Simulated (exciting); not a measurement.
# Core excitons at the Sr L₃ edge of SrHfO3, part 2 of 2

How far do the exchange and direct terms reshape the Sr L₃ edge of SrHfO3?

exciting sodium; X-ray absorption, core-level Bethe-Salpeter equation, exchange and statically screened direct term, Tamm-Dancoff, all-electron LAPW+lo LDA.

So far. Step 5 (Independent particles): Maxima (height): 4.7 eV (0.45), 13.1 eV (0.13) and 20.0 eV (0.18). The spectrum differs from the singlet run by 104 % r.m.s. Moving the earlier curve by +5.8 eV leaves 48 %. The highest maximum lies at 4.7 eV (0.45), against -1.4 eV (1.00). Step 6 (Exchange alone): Maxima (height): 4.8 eV (0.45), 13.1 eV (0.13) and 20.0 eV (0.18). The spectrum is that of the independent-particle run within 1 %.

## Step 8: Shipped basis

Changed against the first singlet run: added local orbitals (Ha) from 0.9 to none.

Contents of input.xml:

```
<input>
  <title>SrHfO3</title>
  <structure speciespath="." autormt="false" epslat="1.0e-5">
    <crystal>
      <basevect>7.7739553301 0.0000000000 0.0000000000</basevect>
      <basevect>0.0000000000 7.7739553301 0.0000000000</basevect>
      <basevect>0.0000000000 0.0000000000 7.7739553301</basevect>
    </crystal>
    <species speciesfile="Hf.xml" rmt="2.186">
      <atom coord="0.0000000000 0.0000000000 0.0000000000"/>
    </species>
    <species speciesfile="Sr.xml" rmt="2.404">
      <atom coord="0.5000000000 0.5000000000 0.5000000000"/>
    </species>
    <species speciesfile="O.xml" rmt="1.585">
      <atom coord="0.0000000000 0.0000000000 0.5000000000"/>
      <atom coord="0.0000000000 0.5000000000 0.0000000000"/>
      <atom coord="0.5000000000 0.0000000000 0.0000000000"/>
    </species>
  </structure>
  <groundstate do="skip" xctype="LDA_PW" ngridk="4 4 4" rgkmax="7" gmaxvr="14" nempty="8" swidth="0.001" maxscl="100" epsengy="1e-5"/>
  <xs xstype="BSE" ngridk="3 3 3" ngridq="3 3 3" vkloff="0.097 0.273 0.493" rgkmax="7" nempty="39" gqmax="3" lmaxapwwf="5" lmaxemat="3" broad="0.02536" tevout="true">
    <energywindow intv="68.993 70.610" points="439"/>
    <screening screentype="full" nempty="61"/>
    <BSE xas="true" xasspecies="2" xasatom="1" xasedge="L3" bsetype="singlet" nstlxas="1 35"/>
    <qpointset>
      <qpoint>0 0 0</qpoint>
    </qpointset>
    <plan>
      <doonly task="xsgeneigvec"/>
      <doonly task="writepmatxs"/>
      <doonly task="scrgeneigvec"/>
      <doonly task="scrwritepmat"/>
      <doonly task="screen"/>
      <doonly task="scrcoulint"/>
    </plan>
  </xs>
</input>
```

Contents of input.xml for the exchange start (cutoff and plan only):

```
  gqmax="2"
  <plan>
    <doonly task="exccoulint"/>
  </plan>
```

Contents of input.xml for the last start (plan only):

```
  <plan>
    <doonly task="bse"/>
  </plan>
```

Started as:

```sh
$ OMP_NUM_THREADS=1 mpirun -n 2 exciting
$ OMP_NUM_THREADS=1 mpirun -n 2 exciting
$ OMP_NUM_THREADS=2 exciting
```

Numbers of over 12 decimals in the logs are rounded to 6 here.

Log:

```text
| EXCITING SODIUM started for task xsgeneigvec ( 301)                          =
One-shot GS runs for BSE calculations
One-shot GS runs for k+qmt/2 grids
Info(xsgeneigvec): Generating eigenvectors for Q-point      1
Info(xsgeneigvec): Generation of eigenvectors finished
| EXCITING SODIUM started for task writepmatxs ( 320)                          =
Info(writepmatxs): Momentum matrix elements finished
| EXCITING SODIUM started for task scrgeneigvec ( 401)                         =
One-shot GS runs for BSE calculations
One-shot GS runs for k+qmt/2 grids
[...]
Info(setup_bse_block): Setting up RR part of hamiltonian
Info(setup_bse_block): Singlet spin state
Info(bse): Diagonalizing RR Hamiltonian (TDA)
Info(bse): Invoking Lapack routine ZHEEVR
      3780 eigen solutions found in the interval:
         i1=       1 i2=    3780
Info(bse): Writing excition energies and oscillator strengths to text file.
Info(makespectrum_dist): Making spectrum using formula for coupling with time reversed AR basis.
Info(makespectrum_dist): Using formalism for vanishing momentum transfer.
Info(writederived): Writing quantities derived from the macroscopic dielectric function.
Info(bselauncher): Spectrum finished for iqmt=  1
Info(bselauncher): All done for BSE type singlet
```

It took 18 min on 2 MPI ranks of Arm Neoverse V1, shared host.

Against the singlet run the r.m.s. difference is 16 %. The highest maximum lies at -1.3 eV (0.89), against -1.4 eV (1.00). The first bright state moves from -1.59 to -1.48 eV. The linearised basis grows poor far above its energy parameter.

```tsv
E (eV)	first run	this run
-6.0	0.03	0.02
-5.0	0.04	0.03
-4.0	0.07	0.06
-3.0	0.17	0.14
-2.0	0.62	0.47
-1.0	0.77	0.77
0.0	0.28	0.28
1.0	0.15	0.15
2.0	0.11	0.11
3.0	0.09	0.09
4.0	0.07	0.06
5.0	0.05	0.04
6.0	0.04	0.04
7.0	0.04	0.03
8.0	0.05	0.04
9.0	0.06	0.05
10.0	0.08	0.06
11.0	0.10	0.07
12.0	0.11	0.08
13.0	0.08	0.06
14.0	0.07	0.06
15.0	0.08	0.05
16.0	0.11	0.07
17.0	0.13	0.09
18.0	0.11	0.09
19.0	0.09	0.08
20.0	0.07	0.06
21.0	0.06	0.05
22.0	0.07	0.05
```

## Step 9: The levels of theory side by side

```tsv
level	curve passes 0.15 (eV)	highest maximum (eV)	its height
IP	1.9	4.7	0.45
RPA	1.9	4.8	0.45
singlet	-3.1	-1.4	1.00
```

```tsv
E (eV)	IP	RPA	singlet
-6.0	0.01	0.01	0.03
-5.0	0.01	0.01	0.04
-4.0	0.01	0.01	0.07
-3.0	0.01	0.01	0.17
-2.0	0.01	0.01	0.62
-1.0	0.02	0.02	0.77
0.0	0.04	0.04	0.28
1.0	0.07	0.07	0.15
2.0	0.17	0.17	0.11
3.0	0.30	0.30	0.09
4.0	0.38	0.38	0.07
5.0	0.43	0.43	0.05
6.0	0.20	0.20	0.04
7.0	0.11	0.11	0.04
8.0	0.08	0.08	0.05
9.0	0.07	0.07	0.06
10.0	0.07	0.07	0.08
11.0	0.08	0.08	0.10
12.0	0.09	0.09	0.11
13.0	0.13	0.13	0.08
14.0	0.11	0.11	0.07
15.0	0.10	0.10	0.08
16.0	0.09	0.09	0.11
17.0	0.11	0.11	0.13
18.0	0.14	0.14	0.11
19.0	0.16	0.16	0.09
20.0	0.18	0.18	0.07
21.0	0.14	0.14	0.06
22.0	0.12	0.12	0.07
```

## Step 10: Results

| Property | Result |
| --- | --- |
| absorber and edge | Sr L₃, atom 2 |
| surroundings | 12 O at 2.91 Å (cuboctahedral, site symmetry m-3m) |
| first bright state | -1.59 eV from the Kohn–Sham onset, on this mesh |
| highest maximum | -1.4 eV |
| cost of the BSE run | 17 min on 2 MPI ranks of Arm Neoverse V1, shared host; the last task ran on as many threads |

What this shows: Is a core exciton bound? Yes on this mesh: the first bright state (over 5 % of the brightest) lies at -1.59 eV from the Kohn–Sham onset and at -1.93 eV from the lowest bare transition of its own mesh. Changing the added local orbitals (Ha) from 0.9 to none alters the spectrum by 16 % r.m.s. Exchange alone changes the independent-particle spectrum by 0.2 % r.m.s. Binding energies aren't converged on 27 k points, and fine structure above the first lines is partly noise of the mesh. Exchange and the short-range direct term aren't converged in the kernel cutoff. The zero comes from the unshifted 4×4×4 ground-state mesh; it is exact only where the band minimum lies on that mesh. The conduction states carry no spin here, so the exchange coupling to the spinor core hole is only partly held. This core level is treated alone, with no coupling to its spin–orbit partner. The Kohn–Sham onset, 1889 eV, is no photon energy (tabulated edge of the element: 1940 eV): the scale needs a rigid shift. No quasiparticle correction widens the gap or stretches the bands. Vibrations and energy-dependent lifetimes are left out. The structure is a published determination, not relaxed.

[Banner, clock and machine lines of the logs are left out without a mark of their own.]

[Logs are printed without paths, hosts, clocks, repeated set-up lines and the standing remarks that a program may print on its own settings, such as how far it seeks lower states.]

[Hosts, paths, dates, database ids (printed as entryN), source tags and the programs' standing remarks are cut or masked in the printed files.]
